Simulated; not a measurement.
# ZnIn2S4 (Fd-3m): a band-gap study from LDA to G0W0 at the band limit, part 2 of 2

The study climbs from cheap functionals to G0W0 on ZnIn2S4 (Fd-3m) and then asks what each convergence step is worth.

Density functionals, hybrids, G0W0, plane waves, PAW. Known limits of the many-body steps: not at the basis limit; no spin-orbit coupling.

So far. Step 6 (G0W0, 4×4×4 mesh, 777 empty bands, screening to 110 eV …): The gap on the mesh goes from 1.11 eV to 2.20 eV, a correction of +1.09 eV. Between the two edge states, bare exchange in place of the xc potential would open the gap by 6.79 eV, and correlation takes back 5.71 eV. Step 7 (G0W0, 4×4×4 mesh, 1494 empty bands, screening to 170 …): Against the run with 4×4×4 mesh, 777 empty bands, screening to 110 eV, hard PAW files, the gap moves by −0.007 eV.

In doubt: masses and optical values from hybrid runs of this build are listed as unsure (steps 9, 10), which bears on the screening that GW takes from such a start.

**8. G0W0, 4×4×4 mesh, 2991 empty bands, screening to 270 eV, hard PAW files**

Level of this step: G0W0 on LDA, plane waves, PAW.

The input, input.yaml:

```yaml
crystal:
  lattice:
    - [0.0, 5.295, 5.295]
    - [5.295, 0.0, 5.295]
    - [5.295, 5.295, 0.0]
  atoms:
    - { symbol: Zn, position: [0.5, 0.5, 0.5] }
    - { symbol: Zn, position: [0.75, 0.75, 0.75] }
    - { symbol: In, position: [0.125, 0.125, 0.125] }
    - { symbol: In, position: [0.625, 0.125, 0.125] }
    - { symbol: In, position: [0.125, 0.125, 0.625] }
    - { symbol: In, position: [0.125, 0.625, 0.125] }
    - { symbol: S, position: [0.3710358026, 0.3710358026, 0.3710358026] }
    - { symbol: S, position: [0.3631074078, 0.8789641974, 0.8789641974] }
    - { symbol: S, position: [0.3710358026, 0.3710358026, 0.8868925922] }
    - { symbol: S, position: [0.8789641974, 0.3631074078, 0.8789641974] }
    - { symbol: S, position: [0.8868925922, 0.3710358026, 0.3710358026] }
    - { symbol: S, position: [0.8789641974, 0.8789641974, 0.8789641974] }
    - { symbol: S, position: [0.3710358026, 0.8868925922, 0.3710358026] }
    - { symbol: S, position: [0.8789641974, 0.8789641974, 0.3631074078] }
kpoints:
  mp_grid: { grid: [4, 4, 4] }
hamiltonian:
  xc: lda
  pseudopotentials: { kind: paw, source: dft }
scf:
  occupations: { method: fixed }
gw:
  n_empty_bands: 2991
  ecut_chi: 270.0
  qp_bands: [v4, c4]
  qp_kpoints: band_edges
  screening: { model: contour_deformation }
```

Started as:

```console
$ dft run input.yaml --threads 16 --pin off --max-ram 82944MiB --backend cuda --events-out ev --progress --plain --runs-dir out --devices 1 --max-vram 78GiB
```

Numbers of over 12 decimals in the logs are rounded to 6 here.

The log of the run:

```text
GPUs: using 1 of 1 available (devices: 1).
[...]
Crystal: 14 atoms, lattice volume = 296.912 Å³
Basis set: ecut = 710 eV, 12675 PW (Γ)
Bands: 104, of which v1, the nominal top of the filled ones, is band 86 counted from 1 (85 counted from 0)
Symmetry: 48 space group operations
[...]
k-points: 8 of 64
[...]
SCF iter   1: F=—  HF=-57092.507985 eV  |F-HF|=—  |Δ(HF+E_count)|=         —  Δρ=4.17e-2  dr2=3.20e0  ethr=3.10e-3  ⟨swp⟩=5.0  Hψ=2603  notcnv=0  defer=106
[...]
SCF iter   9: F=-57091.522596 eV  HF=-57091.522596 eV  |F-HF|=2.61e-8  |Δ(HF+E_count)|=   1.14e-7  Δρ=4.75e-6  dr2=5.67e-8  ethr=5.81e-11  ⟨swp⟩=14.1  Hψ=3982  notcnv=0
SCF 1 converged in 9 iterations: F = -57091.522596 eV  dr2 = 5.67e-8
[...]
SCF converged after 9 iterations
[...]
0    90      8.9890   -10.0682    -3.6053   -13.9963  0.7865     9.3129     9.3118  root
     1    83      7.0303   -18.9474     1.9073   -16.3705  0.7444     6.3515     6.3607  root
     1    84      7.1619   -18.5505     1.8890   -15.9857  0.7415     6.4766     6.4862  root
     1    85      7.3973   -19.3349     1.8464   -16.8195  0.7448     6.7197     6.7283  root
     1    86      7.3973   -19.3349     1.8464   -16.8195  0.7448     6.7197     6.7283  root
     1    87      9.3486   -10.1594    -3.8566   -14.3881  0.7843     9.7223     9.7207  root
     1    88      9.5515   -10.0692    -3.8497   -14.2744  0.7824     9.9085     9.9070  root
     1    89      9.5515   -10.0692    -3.8497   -14.2744  0.7824     9.9085     9.9070  root
     1    90      9.8109   -11.7296    -3.9075   -15.9926  0.7793    10.1679    10.1664  root
     2    83      6.9811   -19.1597     1.9525   -16.5334  0.7445     6.2980     6.3073  root
     2    84      6.9811   -19.1597     1.9525   -16.5334  0.7445     6.2980     6.3073  root
     2    85      7.4231   -19.4182     1.8389   -16.9119  0.7453     6.7472     6.7557  root
     2    86      7.4231   -19.4182     1.8389   -16.9119  0.7453     6.7472     6.7557  root
     2    87      9.8376   -10.2830    -4.1309   -14.8419  0.7791    10.2680    10.2656  root
     2    88     10.2423   -10.4304    -4.1919   -15.0318  0.7742    10.6542    10.6518  root
     2    89     10.2423   -10.4304    -4.1919   -15.0318  0.7742    10.6542    10.6518  root
     2    90     10.5694    -8.9892    -4.3008   -13.7200  0.7848    11.0021    10.9993  root
     3    83      6.9772   -19.0343     1.9109   -16.4534  0.7448     6.2979     6.3072  root
     3    84      6.9772   -19.0343     1.9109   -16.4534  0.7448     6.2979     6.3072  root
     3    85      7.3288   -18.8537     1.8519   -16.3266  0.7431     6.6446     6.6537  root
     3    86      7.3305   -19.3094     1.8990   -16.7357  0.7435     6.6468     6.6559  root
     3    87      9.4654    -9.8759    -3.8772   -14.1272  0.7852     9.8412     9.8395  root
     3    88      9.9053   -10.3820    -3.9454   -14.6864  0.7779    10.2660    10.2643  root
     3    89      9.9053   -10.3820    -3.9454   -14.6864  0.7779    10.2660    10.2643  root
[...]
7    83      6.6033   -18.7201     2.0563   -15.9996  0.7390     5.9287     5.9392  root
     7    84      6.6033   -18.7201     2.0563   -15.9996  0.7390     5.9287     5.9392  root
     7    85      7.1806   -19.1220     1.9173   -16.5330  0.7435     6.4997     6.5089  root
     7    86      7.1806   -19.1220     1.9173   -16.5330  0.7435     6.4997     6.5089  root
     7    87     10.7420   -10.9303    -4.3668   -15.7155  0.7644    11.1634    11.1604  root
     7    88     10.7420   -10.9303    -4.3668   -15.7155  0.7644    11.1634    11.1604  root
     7    89     10.9149   -11.4359    -4.4233   -16.2961  0.7657    11.3552    11.3518  root
     7    90     10.9149   -11.4359    -4.4233   -16.2961  0.7657    11.3552    11.3518  root
```

Elapsed: 6.4 min, on 1 × NVIDIA GB200 (shared by 2 runs) with 16 threads of Arm Neoverse V2, shared host; peak memory 22 GiB; 13 min of CPU time.

This step gave:

- bands summed: 3077
- RPA ε∞ on this mesh (eigenvalues): 7.854, 7.854, 7.854
- plane waves in the screening matrix: 2975
- q-points in the mesh: 64
- G0W0 gap on the mesh: 2.193 eV
- k of the valence top: 0, 0.25, -0.25
- k of the conduction bottom: 0, 0, 0
- starting gap on the mesh: 1.113 eV
- Z at the valence top: 0.7460
- Z at the conduction bottom: 0.7895
- least direct G0W0 gap on the computed points: 2.308 eV

Against the run with 4×4×4 mesh, 1494 empty bands, screening to 170 eV, hard PAW files, the gap moves by +0.001 eV.

Limits: finite bands, cutoff and mesh; no spin-orbit coupling. v1 is the top filled band, c1 the lowest empty one. The levels before and after the correction (eV, zero at the valence-band top of each column):

```
           conduction bottom  valence top
Kohn-Sham               1.11         0.00
     G0W0               2.19         0.00
```

```
                       level  occupation  energy (eV)
Kohn-Sham            Γ v3-v1           2       -0.106
Kohn-Sham               Γ c1           0        1.113
Kohn-Sham            Γ c2-c3           0        1.530
Kohn-Sham  (0 0.25 -0.25) v3           2       -0.584
Kohn-Sham  (0 0.25 -0.25) v2           2       -0.457
Kohn-Sham  (0 0.25 -0.25) v1           2        0.000
Kohn-Sham  (0 0.25 -0.25) c1           0        2.563
Kohn-Sham  (0 0.25 -0.25) c2           0        2.721
Kohn-Sham  (0 0.25 -0.25) c3           0        2.789
     G0W0            Γ v3-v1           2       -0.115
     G0W0               Γ c1           0        2.193
     G0W0            Γ c2-c3           0        2.519
     G0W0  (0 0.25 -0.25) v3           2       -0.583
     G0W0  (0 0.25 -0.25) v2           2       -0.466
     G0W0  (0 0.25 -0.25) v1           2        0.000
     G0W0  (0 0.25 -0.25) c1           0        3.625
     G0W0  (0 0.25 -0.25) c2           0        3.793
     G0W0  (0 0.25 -0.25) c3           0        3.847
```

How the two edges are built up, in eV (the quasiparticle level is the starting level plus Σx plus Σc less Vxc):

```
       run               edge  start      Σx     Σc     Vxc     Z    QP
 863 bands        valence top   7.46  -19.45   2.09  -16.97  0.75  7.07
 863 bands  conduction bottom   8.57  -11.58  -3.61  -15.89  0.79  9.27
1580 bands        valence top   7.46  -19.45   1.92  -16.97  0.75  6.90
1580 bands  conduction bottom   8.57  -11.58  -3.79  -15.89  0.79  9.09
3077 bands        valence top   7.46  -19.45   1.82  -16.97  0.75  6.79
3077 bands  conduction bottom   8.57  -11.58  -3.89  -15.89  0.79  8.99
```

**9. G0W0@HSE06, 4×4×4 mesh, 1494 empty bands, screening to 170 eV, hard PAW files**

The same correction from a different start measures what one shot leaves open. Bands and cutoff differ from the step before, so it is read against an earlier run that matches them.

This step: G0W0 on HSE06, plane waves, PAW.

Changes to input.yaml since step 8:

```diff
@@ -23,3 +23,3 @@
 hamiltonian:
-  xc: lda
+  xc: hse06
   pseudopotentials: { kind: paw, source: dft }
@@ -28,4 +28,4 @@
 gw:
-  n_empty_bands: 2991
-  ecut_chi: 270.0
+  n_empty_bands: 1494
+  ecut_chi: 170.0
   qp_bands: [v4, c4]
```

The log of the run:

```text
GPUs: using 1 of 1 available (devices: 1).
[...]
Crystal: 14 atoms, lattice volume = 296.912 Å³
Basis set: ecut = 710 eV, 12675 PW (Γ)
Bands: 104, of which v1, the nominal top of the filled ones, is band 86 counted from 1 (85 counted from 0)
Symmetry: 48 space group operations
[...]
k-points: 8 of 64
[...]
1    87     10.1618    -9.4169    -3.7126   -13.1879  0.8177    10.2202    10.2202  root
     1    88     10.3289    -9.3658    -3.6906   -13.1125  0.8166    10.3850    10.3849  root
     1    89     10.3289    -9.3658    -3.6906   -13.1125  0.8166    10.3850    10.3849  root
[...]
7    87     11.6090   -10.3395    -4.0907   -14.5445  0.8024    11.7233    11.7232  root
     7    88     11.6090   -10.3395    -4.0907   -14.5445  0.8024    11.7233    11.7232  root
     7    89     11.8277   -10.8015    -4.1659   -15.0737  0.8026    11.9340    11.9339  root
     7    90     11.8277   -10.8015    -4.1659   -15.0737  0.8026    11.9340    11.9339  root
```

Elapsed: 5.9 min, on 1 × NVIDIA GB200 (shared by 2 runs) with 16 threads; peak memory 10 GiB; 14 min of CPU time.

This step gave:

| Item | Value |
| --- | --- |
| bands summed | 1580 |
| RPA ε∞ on this mesh (eigenvalues) | 5.387, 5.387, 5.387 |
| plane waves in the screening matrix | 1459 |
| G0W0 gap on the mesh | 2.844 eV |
| k of the valence top | 0, 0.25, -0.25 |
| k of the conduction bottom | 0, 0, 0 |
| starting gap on the mesh | 2.471 eV |
| least direct G0W0 gap on the computed points | 2.969 eV |

Against the run with 4×4×4 mesh, 1494 empty bands, screening to 170 eV, hard PAW files on LDA, the gap moves by +0.65 eV, while the start moved by +1.36 eV.

**10. G0W0@PBE0, 4×4×4 mesh, 1494 empty bands, screening to 170 eV, hard PAW files**

This step: G0W0 on PBE0, plane waves, PAW.

Changes to input.yaml since step 9:

```diff
@@ -23,3 +23,3 @@
 hamiltonian:
-  xc: hse06
+  xc: pbe0
   pseudopotentials: { kind: paw, source: dft }
```

The log of the run:

```text
GPUs: using 1 of 1 available (devices: 1).
[...]
Crystal: 14 atoms, lattice volume = 296.912 Å³
Basis set: ecut = 710 eV, 12675 PW (Γ)
Bands: 104, of which v1, the nominal top of the filled ones, is band 86 counted from 1 (85 counted from 0)
Symmetry: 48 space group operations
[...]
k-points: 8 of 64
[...]
1    87     10.4887    -9.4088    -3.6451   -12.8648  0.8290    10.2998    10.2995  root
     1    88     10.6650    -9.3294    -3.6177   -12.7461  0.8281    10.4643    10.4640  root
     1    89     10.6650    -9.3294    -3.6177   -12.7461  0.8281    10.4643    10.4640  root
[...]
7    87     11.9700   -10.3064    -4.0022   -14.1568  0.8151    11.8184    11.8181  root
     7    88     11.9700   -10.3064    -4.0022   -14.1568  0.8151    11.8184    11.8181  root
     7    89     12.1847   -10.7785    -4.0764   -14.7011  0.8152    12.0310    12.0308  root
     7    90     12.1847   -10.7785    -4.0764   -14.7011  0.8152    12.0310    12.0308  root
```

The job ended after 5.9 min (1 × NVIDIA GB200 (shared by 2 runs) with 16 threads; peak memory 10 GiB; 14 min of CPU time).

Numbers from this step:

```
bands summed                                 : 1580
RPA ε∞ on this mesh (eigenvalues)            : 4.930, 4.930, 4.930
plane waves in the screening matrix          : 1459
G0W0 gap on the mesh                         : 3.022 eV
k of the valence top                         : 0, 0.25, -0.25
k of the conduction bottom                   : 0, 0, 0
starting gap on the mesh                     : 3.121 eV
least direct G0W0 gap on the computed points : 3.151 eV
```

Against the run with 4×4×4 mesh, 1494 empty bands, screening to 170 eV, hard PAW files on HSE06, the gap moves by +0.18 eV, while the start moved by +0.65 eV.

**11. The ladder**

Times are wall times on 1 × NVIDIA GB200 (shared by 2 runs) with 16 threads of Arm Neoverse V2, shared host, good to a factor of about two. G0W0 rows are gaps on the mesh, lowered by the amount that the mesh misses the start's edges, a rough step that assumes the same correction there.

```
                                  level  gap (eV)  least direct gap (eV)     time
                                    LDA      1.11                   1.22      2 s
                                LDA+SOC      1.11                   1.20      2 s
                                  HSE06      2.48                   2.60      6 s
                              HSE06+SOC      2.48                   2.58     31 s
   G0W0@LDA (777 empty bands, hard PAW)      2.19                      -     37 s
  G0W0@LDA (1494 empty bands, hard PAW)      2.19                      -     92 s
  G0W0@LDA (2991 empty bands, hard PAW)      2.19                      -  6.4 min
G0W0@HSE06 (1494 empty bands, hard PAW)      2.84                      -  5.9 min
 G0W0@PBE0 (1494 empty bands, hard PAW)      3.02                      -  5.9 min
```

**12. Adding up the best estimate**

```
                                                                   term      eV  running total (eV)
                                             G0W0 on the mesh, top rung   2.193               2.193
to the limit, by a line in one over the bands through the two top rungs  +0.001               2.195
                                            spin-orbit change, from LDA  +0.001               2.196
```

Changes that are not added in, each against a run with equal bands and cutoff:

```
     change     eV
start HSE06  +0.65
 start PBE0  +0.83
```

**13. Outcome**

- LDA gap: 1.11 eV, indirect
- HSE06: 2.48 eV
- G0W0, top rung on the mesh: 2.19 eV
- best estimate, G0W0@LDA with spin-orbit change: 2.20 eV
- GW settings of the top rung: 4×4×4 mesh, 2991 empty bands, screening to 270 eV, hard PAW files
- known limits: one-shot GW, static lattice; one k mesh, untested

The best estimate for G0W0@LDA is 2.20 eV, indirect by LDA+SOC, against 1.11 eV at the start (both with spin-orbit coupling). The pair of rungs below gives a limit −0.01 eV away. Of the changes left open the largest, +0.83 eV, comes from starting at PBE0. Among the functionals HSE06 comes nearest: +0.29 eV from the estimate. All runs took 21 min, 97 % of it in G0W0.

[Paths, hosts, dates, memory and timing lines, banners, echoed tables and standing remarks are left out of the program output.]

[Logs are printed without paths, hosts, clocks, repeated set-up lines and the standing remarks that a program may print on its own settings, such as how far it seeks lower states.]

[Runs of the session that timed out or met a known fault of the program may be left out.]

[Cells called generated may have been cut or substituted from an entry of the Crystallography Open Database or the Materials Project.]

[Hosts, paths, dates, database ids (printed as entryN), source tags and the programs' standing remarks are cut or masked in the printed files.]
